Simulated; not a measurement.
# Optical spectrum of MnF2, level by level

Settings are changed, step by step, from a base run on MnF2.

Program: an electronic-structure code. Level of theory: DFT, PBE+U, plane-wave PAW, default files, scalar-relativistic, independent-particle optical response without local fields. Results are calculated unless marked as measured.

## 1. Starting point

The structure is tetragonal, space group P4_2/mnm (No. 136). The conventional cell has a = 4.874 Å, b = 4.874 Å, c = 3.311 Å, α = 90.00°, β = 90.00°, γ = 90.00°. Nearest to Mn lie 6 F at 2.10 to 2.13 Å. Nearest to F lie 3 Mn at 2.10 to 2.13 Å. Farther neighbours and most contacts between anions are not listed.

## 2. Spectrum

With the density converged, the vertical transitions are summed over the zone.

Input file input.yaml:

```yaml
crystal:
  lattice:
    - [4.8738, 0.0, 0.0]
    - [0.0, 4.8738, 0.0]
    - [0.0, 0.0, 3.3107]
  atoms:
    - { symbol: Mn, position: [0.5, 0.5, 0.5], spin: 4.0 }
    - { symbol: Mn, position: [0.0, 0.0, 0.0], spin: -4.0 }
    - { symbol: F, position: [0.8053, 0.1947, 0.5] }
    - { symbol: F, position: [0.6947, 0.6947, 0.0] }
    - { symbol: F, position: [0.1947, 0.8053, 0.5] }
    - { symbol: F, position: [0.3053, 0.3053, 0.0] }
magnetization:
  spin_polarized: true
kpoints:
  mp_grid: { grid: [5, 5, 7] }
scf:
  occupations: { method: gaussian, width: 0.02 }
hamiltonian:
  xc: pbe
  pseudopotentials: { kind: paw }
  hubbard: [{ species: Mn, l: d, u_eff: 3.9 }]
output:
  optics:
    e_range: [0, 20]
    de: 0.05
    sigma: 0.1
    nscf_kmesh: { grid: [6, 6, 8] }
    bands: { spectra_wanted_up_to: 20 }
```

Run with:

```sh
$ dft run input.yaml --threads 4 --pin off --max-ram 8192MiB --backend cpu --events-out ev --progress --plain --runs-dir out
```

Numbers of over 12 decimals in the logs are rounded to 6 here.

The program printed:

```text
[...]
Crystal: 6 atoms, lattice volume = 78.642 Å³
Basis set: ecut = 420 eV, 1519 PW (Γ)
Bands: 40, of which v1, the nominal top of the filled ones, is band 29 counted from 1 (28 counted from 0)
[...]
Space group: Cmmm (ITA 65), of the structure as read, at distance tolerance 4.3e-5 Å
[...]
k-points: 36 of 175
[...]
preconditioner: auto → Resta (q_TF=auto, 2.593 Å⁻¹)  ε∞=4.0  [insulator: Δε(μ)=2.107 eV  Ē_g=15.574 eV  σ=0.020 eV  W_gap=1.00  n_scr=22 (ndim 8)  ℏωp=27.1 eV  f_vac=0.033  D(μ)=0.00/eV (n_scr^D=0)  ε∞_Penn≈4.0]
[...]
SCF 1 converged in 15 iterations: F = -11033.110456 eV  dr2 = 9.47e-12
[...]
SCF converged after 15 iterations
Magnetization: 0.0000 μB (29.0000 up, 29.0000 down)
[...]
Free energy (F): -11033.110456 eV
[...]
Fermi energy:    7.122795 eV
[...]
(head of the table of spectra)
# eps_inf(xx yy zz) = 2.448386 2.448386 2.537032
# eps_inf_bands = all
# eps_inf_summed_bands(xx yy zz) = 2.318986 2.318986 2.409361
# eps_inf_completed(xx yy zz) = 2.448386 2.448386 2.537032
# k_sum = mesh_cells
# eps2_relative_error = 0.0012
# eps_inf_relative_error = 0.0040
# f_sum_n_eff(xx yy zz) = 23.427616 23.427616 23.742352 of n_electrons = 58.000000
# f_sum_n_eff_momentum_only(xx yy zz) = 15.591663 15.591663 15.970960
# n_bands = 67
# n_bands_set_by = photon_energy
# valid_up_to_ev = 31.186083
# evaluated_top_ev = 114.450000
# all_electron_strengths = true
# band_completion = completed
# lanczos_steps = 8
# wanted_up_to_ev = 20.000000
# change_inside_cells = 0.0005 (estimated)
```

Wall time 96 s (4 threads of Arm Neoverse V1, shared host); peak memory 2.7 GiB; 6.2 min of CPU time.

Read-outs, printed or worked out from the files:

| Quantity | Value |
| --- | --- |
| absolute magnetization | 9.745 μB |
| site moments | 4.224, -4.224, -0.02166, 0.02166, -0.02166, 0.02166 μB |
| electronic dielectric constant ε∞, mean over x, y and z (by symmetry where fewer were run) | 2.478 |
| absorption onset, first axis (α over 10⁴ cm⁻¹, or the direct gap if that lies higher) | 4.550 eV |
| main peak of Im epsilon, first axis | 8.735 eV |
| least direct gap on the mesh | 3.658 eV |
| bands summed | 67 |
| spectra valid up to | 31.19 eV |
| program's estimate of the k-sum error in Im epsilon | 0.12 % |
| electrons in the f-sum | 23.43 |

The Im ε has structure finer than the step of the table below, so its rows give means over 0.5 eV, whole bins alone (the curve runs from 0 to 20 eV). Peaks (eV: height): E ∥ x or y 6.90: 1.54, 7.45: 1.60, 8.75: 2.30, 10.55: 1.94, 16.00: 1.47; E ∥ z 7.70: 1.72, 8.80: 2.74, 9.60: 2.63, 10.30: 2.91, 14.85: 1.84.

Table of Im ε by photon energy; means over each step:

| photon energy (eV) | E ∥ x or y | E ∥ z |
| --- | --- | --- |
| 3.0 | 0 | 0 |
| 3.5 | 2.0e-4 | 6.4e-4 |
| 4.0 | 0.0102 | 0.0243 |
| 4.5 | 0.0654 | 0.0809 |
| 5.0 | 0.106 | 0.152 |
| 5.5 | 0.123 | 0.214 |
| 6.0 | 0.578 | 0.400 |
| 6.5 | 0.895 | 0.798 |
| 7.0 | 1.37 | 1.06 |
| 7.5 | 1.50 | 1.35 |
| 8.0 | 0.969 | 1.47 |
| 8.5 | 1.54 | 1.80 |
| 9.0 | 1.77 | 2.39 |
| 9.5 | 1.59 | 2.54 |
| 10.0 | 1.67 | 2.39 |
| 10.5 | 1.88 | 2.36 |
| 11.0 | 1.63 | 1.47 |
| 11.5 | 1.37 | 1.55 |
| 12.0 | 1.17 | 1.10 |
| 12.5 | 1.24 | 1.16 |
| 13.0 | 1.30 | 1.35 |
| 13.5 | 1.21 | 1.27 |
| 14.0 | 1.20 | 1.26 |
| 14.5 | 1.23 | 1.50 |
| 15.0 | 1.30 | 1.64 |
| 15.5 | 1.35 | 1.34 |
| 16.0 | 1.45 | 1.23 |
| 16.5 | 1.35 | 1.33 |
| 17.0 | 1.28 | 1.20 |
| 17.5 | 1.28 | 1.26 |
| 18.0 | 1.37 | 1.23 |
| 18.5 | 1.26 | 1.09 |
| 19.0 | 1.22 | 1.10 |
| 19.5 | 1.11 | 0.945 |

## 3. Functional r2SCAN

r2SCAN is a meta-GGA; through the kinetic-energy density it tends to open gaps somewhat over a GGA.

This step: DFT, r2SCAN+U, plane-wave PAW, default files, scalar-relativistic, independent-particle optical response without local fields.

input.yaml: that of step 2 with these lines changed.

```diff
@@ -19,3 +19,3 @@
 hamiltonian:
-  xc: pbe
+  xc: r2scan
   pseudopotentials: { kind: paw }
```

The program printed:

```text
[...]
Crystal: 6 atoms, lattice volume = 78.642 Å³
Basis set: ecut = 500 eV, 1949 PW (Γ), exchange–correlation on 144×144×100 points (64 copies of the dense FFT grid, shifted against one another)
Bands: 40, of which v1, the nominal top of the filled ones, is band 29 counted from 1 (28 counted from 0)
[...]
k-points: 36 of 175
[...]
SCF 1 converged in 18 iterations: F = -11051.955408 eV  dr2 = 4.64e-12
[...]
SCF converged after 18 iterations
Magnetization: 0.0000 μB (29.0000 up, 29.0000 down)
[...]
Free energy (F): -11051.955408 eV
[...]
Fermi energy:    6.900239 eV
[...]
(head of the table of spectra)
# eps_inf(xx yy zz) = 2.248179 2.248179 2.323444
# eps_inf_bands = all
# eps_inf_summed_bands(xx yy zz) = 2.120384 2.120384 2.197527
# eps_inf_completed(xx yy zz) = 2.248179 2.248179 2.323444
# k_sum = mesh_cells
# eps2_relative_error = 0.0010
# eps_inf_relative_error = 0.0042
# f_sum_n_eff(xx yy zz) = 23.987560 23.987560 24.336860 of n_electrons = 58.000000
# f_sum_n_eff_momentum_only(xx yy zz) = 14.693276 14.693276 15.067066
# n_bands = 67
# n_bands_set_by = photon_energy
# valid_up_to_ev = 32.804032
# evaluated_top_ev = 119.100000
# all_electron_strengths = true
# band_completion = completed
# lanczos_steps = 8
# wanted_up_to_ev = 20.000000
# change_inside_cells = 0.0004 (estimated)
```

Run time: 2.5 min. Hardware: 4 threads; peak memory 3.2 GiB.

Read-outs, printed or worked out from the files:

- absolute magnetization: 9.796 μB
- site moments: 4.278, -4.278, -0.02023, 0.02023, -0.02023, 0.02023 μB
- electronic dielectric constant ε∞, mean over x, y and z (by symmetry where fewer were run): 2.273
- absorption onset, first axis (α over 10⁴ cm⁻¹, or the direct gap if that lies higher): 5.367 eV
- main peak of Im epsilon, first axis: 12.06 eV
- least direct gap on the mesh: 4.408 eV
- spectra valid up to: 32.80 eV
- program's estimate of the k-sum error in Im epsilon: 0.1 %
- electrons in the f-sum: 23.99

The Im ε, E ∥ x or y has structure finer than the step of the table below, so its rows give means over 0.5 eV, whole bins alone (the curve runs from 0 to 20 eV). Peaks (eV: height): base run 6.90: 1.54, 7.45: 1.60, 8.75: 2.30, 10.55: 1.94, 16.00: 1.47; functional r2SCAN 9.10: 1.69, 10.15: 1.99, 12.05: 2.00, 17.45: 1.45.

The runs together, line E ∥ x or y. Table of Im ε, E ∥ x or y by photon energy; means over each step:

| photon energy (eV) | base run | functional r2SCAN |
| --- | --- | --- |
| 3.5 | 2.0e-4 | 0 |
| 4.0 | 0.0102 | 0 |
| 4.5 | 0.0654 | 0.00166 |
| 5.0 | 0.106 | 0.0250 |
| 5.5 | 0.123 | 0.0672 |
| 6.0 | 0.578 | 0.0905 |
| 6.5 | 0.895 | 0.112 |
| 7.0 | 1.37 | 0.227 |
| 7.5 | 1.50 | 0.805 |
| 8.0 | 0.969 | 0.968 |
| 8.5 | 1.54 | 1.24 |
| 9.0 | 1.77 | 1.42 |
| 9.5 | 1.59 | 0.918 |
| 10.0 | 1.67 | 1.49 |
| 10.5 | 1.88 | 1.57 |
| 11.0 | 1.63 | 1.41 |
| 11.5 | 1.37 | 1.53 |
| 12.0 | 1.17 | 1.82 |
| 12.5 | 1.24 | 1.45 |
| 13.0 | 1.30 | 1.13 |
| 13.5 | 1.21 | 1.26 |
| 14.0 | 1.20 | 1.27 |
| 14.5 | 1.23 | 1.11 |
| 15.0 | 1.30 | 1.07 |
| 15.5 | 1.35 | 1.11 |
| 16.0 | 1.45 | 1.21 |
| 16.5 | 1.35 | 1.27 |
| 17.0 | 1.28 | 1.32 |
| 17.5 | 1.28 | 1.40 |
| 18.0 | 1.37 | 1.28 |
| 18.5 | 1.26 | 1.21 |
| 19.0 | 1.22 | 1.27 |
| 19.5 | 1.11 | 1.20 |

ε∞ goes from 2.48 to 2.27, the least direct gap goes from 3.66 to 4.41 eV, the onset goes from 4.55 to 5.37 eV and the main peak, at 8.74 eV before, now lies at 12.1 eV, at 1.6 times the base run's time.

## 4. Functional LDA

The cell stays as it is, so only the potential changes with the functional.

This step: DFT, LDA+U, plane-wave PAW, default files, scalar-relativistic, independent-particle optical response without local fields.

input.yaml: that of step 3 with these lines changed.

```diff
@@ -19,3 +19,3 @@
 hamiltonian:
-  xc: r2scan
+  xc: lda
   pseudopotentials: { kind: paw }
```

The program printed:

```text
[...]
Crystal: 6 atoms, lattice volume = 78.642 Å³
Basis set: ecut = 420 eV, 1519 PW (Γ)
Bands: 40, of which v1, the nominal top of the filled ones, is band 29 counted from 1 (28 counted from 0)
[...]
k-points: 36 of 175
[...]
SCF 1 converged in 16 iterations: F = -10857.857420 eV  dr2 = 6.67e-13
[...]
SCF converged after 16 iterations
Magnetization: 0.0000 μB (29.0000 up, 29.0000 down)
[...]
Free energy (F): -10857.857420 eV
[...]
Fermi energy:    6.586290 eV
[...]
(head of the table of spectra)
# eps_inf(xx yy zz) = 2.549794 2.549794 2.644359
# eps_inf_bands = all
# eps_inf_summed_bands(xx yy zz) = 2.424260 2.424260 2.520276
# eps_inf_completed(xx yy zz) = 2.549794 2.549794 2.644359
# k_sum = mesh_cells
# eps2_relative_error = 0.0016
# eps_inf_relative_error = 0.0039
# f_sum_n_eff(xx yy zz) = 23.814255 23.814255 24.095279 of n_electrons = 58.000000
# f_sum_n_eff_momentum_only(xx yy zz) = 16.005855 16.005855 16.353233
# n_bands = 68
# n_bands_set_by = photon_energy
# valid_up_to_ev = 31.767388
# evaluated_top_ev = 114.100000
# all_electron_strengths = true
# band_completion = completed
# lanczos_steps = 8
# wanted_up_to_ev = 20.000000
# change_inside_cells = 0.0005 (estimated)
```

Run time: 1.7 min. Hardware: 4 threads; peak memory 2.7 GiB; 6.6 min of CPU time.

Read-outs, printed or worked out from the files:

| Quantity | Value |
| --- | --- |
| absolute magnetization | 9.715 μB |
| site moments | 4.200, -4.200, -0.02342, 0.02342, -0.02342, 0.02342 μB |
| electronic dielectric constant ε∞, mean over x, y and z (by symmetry where fewer were run) | 2.581 |
| absorption onset, first axis (α over 10⁴ cm⁻¹, or the direct gap if that lies higher) | 4.175 eV |
| main peak of Im epsilon, first axis | 8.423 eV |
| least direct gap on the mesh | 3.299 eV |
| bands summed | 68 |
| spectra valid up to | 31.77 eV |
| program's estimate of the k-sum error in Im epsilon | 0.16 % |
| electrons in the f-sum | 23.81 |

The Im ε, E ∥ x or y has structure finer than the step of the table below, so its rows give means over 0.5 eV, whole bins alone (the curve runs from 0 to 20 eV). Peaks (eV: height): base run 6.90: 1.54, 7.45: 1.60, 8.75: 2.30, 10.55: 1.94, 16.00: 1.47; functional LDA 5.75: 1.07, 7.25: 1.85, 8.40: 2.43, 10.35: 2.14, 15.80: 1.56.

The runs together, line E ∥ x or y. The Im ε, E ∥ x or y by photon energy; means over each step:

| photon energy (eV) | base run | functional LDA |
| --- | --- | --- |
| 3.0 | 0 | 1.2e-5 |
| 3.5 | 2.0e-4 | 0.00519 |
| 4.0 | 0.0102 | 0.0542 |
| 4.5 | 0.0654 | 0.110 |
| 5.0 | 0.106 | 0.129 |
| 5.5 | 0.123 | 0.454 |
| 6.0 | 0.578 | 0.860 |
| 6.5 | 0.895 | 1.38 |
| 7.0 | 1.37 | 1.56 |
| 7.5 | 1.50 | 1.21 |
| 8.0 | 0.969 | 1.13 |
| 8.5 | 1.54 | 2.05 |
| 9.0 | 1.77 | 1.59 |
| 9.5 | 1.59 | 1.72 |
| 10.0 | 1.67 | 1.85 |
| 10.5 | 1.88 | 1.96 |
| 11.0 | 1.63 | 1.53 |
| 11.5 | 1.37 | 1.32 |
| 12.0 | 1.17 | 1.28 |
| 12.5 | 1.24 | 1.42 |
| 13.0 | 1.30 | 1.28 |
| 13.5 | 1.21 | 1.25 |
| 14.0 | 1.20 | 1.30 |
| 14.5 | 1.23 | 1.33 |
| 15.0 | 1.30 | 1.41 |
| 15.5 | 1.35 | 1.47 |
| 16.0 | 1.45 | 1.44 |
| 16.5 | 1.35 | 1.33 |
| 17.0 | 1.28 | 1.32 |
| 17.5 | 1.28 | 1.38 |
| 18.0 | 1.37 | 1.31 |
| 18.5 | 1.26 | 1.28 |
| 19.0 | 1.22 | 1.18 |
| 19.5 | 1.11 | 1.07 |

ε∞ goes from 2.48 to 2.58, the least direct gap goes from 3.66 to 3.30 eV, the onset goes from 4.55 to 4.17 eV and the main peak goes from 8.74 to 8.42 eV, at about the same cost.

## 5. Functional PBEsol

Another local or semilocal functional on the same cell shows how much of the result is the choice of functional.

This step: DFT, PBEsol+U, plane-wave PAW, default files, scalar-relativistic, independent-particle optical response without local fields.

input.yaml: that of step 4 with these lines changed.

```diff
@@ -19,3 +19,3 @@
 hamiltonian:
-  xc: lda
+  xc: pbesol
   pseudopotentials: { kind: paw }
```

The program printed:

```text
[...]
Crystal: 6 atoms, lattice volume = 78.642 Å³
Basis set: ecut = 420 eV, 1519 PW (Γ)
Bands: 40, of which v1, the nominal top of the filled ones, is band 29 counted from 1 (28 counted from 0)
[...]
k-points: 36 of 175
[...]
SCF 1 converged in 16 iterations: F = -10940.551954 eV  dr2 = 9.46e-12
[...]
SCF converged after 16 iterations
Magnetization: 0.0000 μB (29.0000 up, 29.0000 down)
[...]
Free energy (F): -10940.551954 eV
[...]
Fermi energy:    6.946787 eV
[...]
(head of the table of spectra)
# eps_inf(xx yy zz) = 2.492757 2.492757 2.584435
# eps_inf_bands = all
# eps_inf_summed_bands(xx yy zz) = 2.363122 2.363122 2.456581
# eps_inf_completed(xx yy zz) = 2.492757 2.492757 2.584435
# k_sum = mesh_cells
# eps2_relative_error = 0.0011
# eps_inf_relative_error = 0.0040
# f_sum_n_eff(xx yy zz) = 23.491041 23.491041 23.818296 of n_electrons = 58.000000
# f_sum_n_eff_momentum_only(xx yy zz) = 15.695645 15.695645 16.083262
# n_bands = 67
# n_bands_set_by = photon_energy
# valid_up_to_ev = 31.032225
# evaluated_top_ev = 114.000000
# all_electron_strengths = true
# band_completion = completed
# lanczos_steps = 8
# wanted_up_to_ev = 20.000000
# change_inside_cells = 0.0005 (estimated)
```

The job ended after 1.7 min (4 threads; peak memory 2.7 GiB; 6.8 min of CPU time).

This step gave:

```
absolute magnetization                                                                     : 9.746 μB
site moments                                                                               : 4.214, -4.214, -0.02092, 0.02092, -0.02092, 0.02092 μB
electronic dielectric constant ε∞, mean over x, y and z (by symmetry where fewer were run) : 2.523
absorption onset, first axis (α over 10⁴ cm⁻¹, or the direct gap if that lies higher)      : 4.366 eV
main peak of Im epsilon, first axis                                                        : 8.706 eV
least direct gap on the mesh                                                               : 3.489 eV
bands summed                                                                               : 67
spectra valid up to                                                                        : 31.03 eV
program's estimate of the k-sum error in Im epsilon                                        : 0.11 %
electrons in the f-sum                                                                     : 23.49
```

The Im ε, E ∥ x or y has structure finer than the step of the table below, so its rows give means over 1 eV, whole bins alone (the curve runs from 0 to 20 eV). Peaks (eV: height): base run 6.9: 1.54, 7.5: 1.60, 8.8: 2.30, 10.6: 1.94, 16.0: 1.47; functional PBEsol 6.8: 1.59, 7.4: 1.65, 8.7: 2.36, 10.6: 2.06, 15.9: 1.50.

The runs together, line E ∥ x or y. Table of Im ε, E ∥ x or y by photon energy; means over each step:

| photon energy (eV) | base run | functional PBEsol |
| --- | --- | --- |
| 3 | 0 | 2.4e-5 |
| 4 | 0.0178 | 0.0328 |
| 5 | 0.103 | 0.122 |
| 6 | 0.515 | 0.626 |
| 7 | 1.31 | 1.41 |
| 8 | 1.15 | 1.20 |
| 9 | 1.74 | 1.80 |
| 10 | 1.72 | 1.76 |
| 11 | 1.64 | 1.68 |
| 12 | 1.22 | 1.26 |
| 13 | 1.30 | 1.31 |
| 14 | 1.19 | 1.23 |
| 15 | 1.30 | 1.34 |
| 16 | 1.40 | 1.42 |
| 17 | 1.29 | 1.31 |
| 18 | 1.33 | 1.34 |
| 19 | 1.21 | 1.20 |

ε∞ goes from 2.48 to 2.52, the least direct gap goes from 3.66 to 3.49 eV, the onset goes from 4.55 to 4.37 eV and the main peak goes from 8.74 to 8.71 eV, at about the same cost.

(Part 1 of 2 ends here.)

[Logs are printed without paths, hosts, clocks, repeated set-up lines and the standing remarks that a program may print on its own settings, such as how far it seeks lower states.]

[Hosts, paths, dates, database ids (printed as entryN), source tags and the programs' standing remarks are cut or masked in the printed files.]
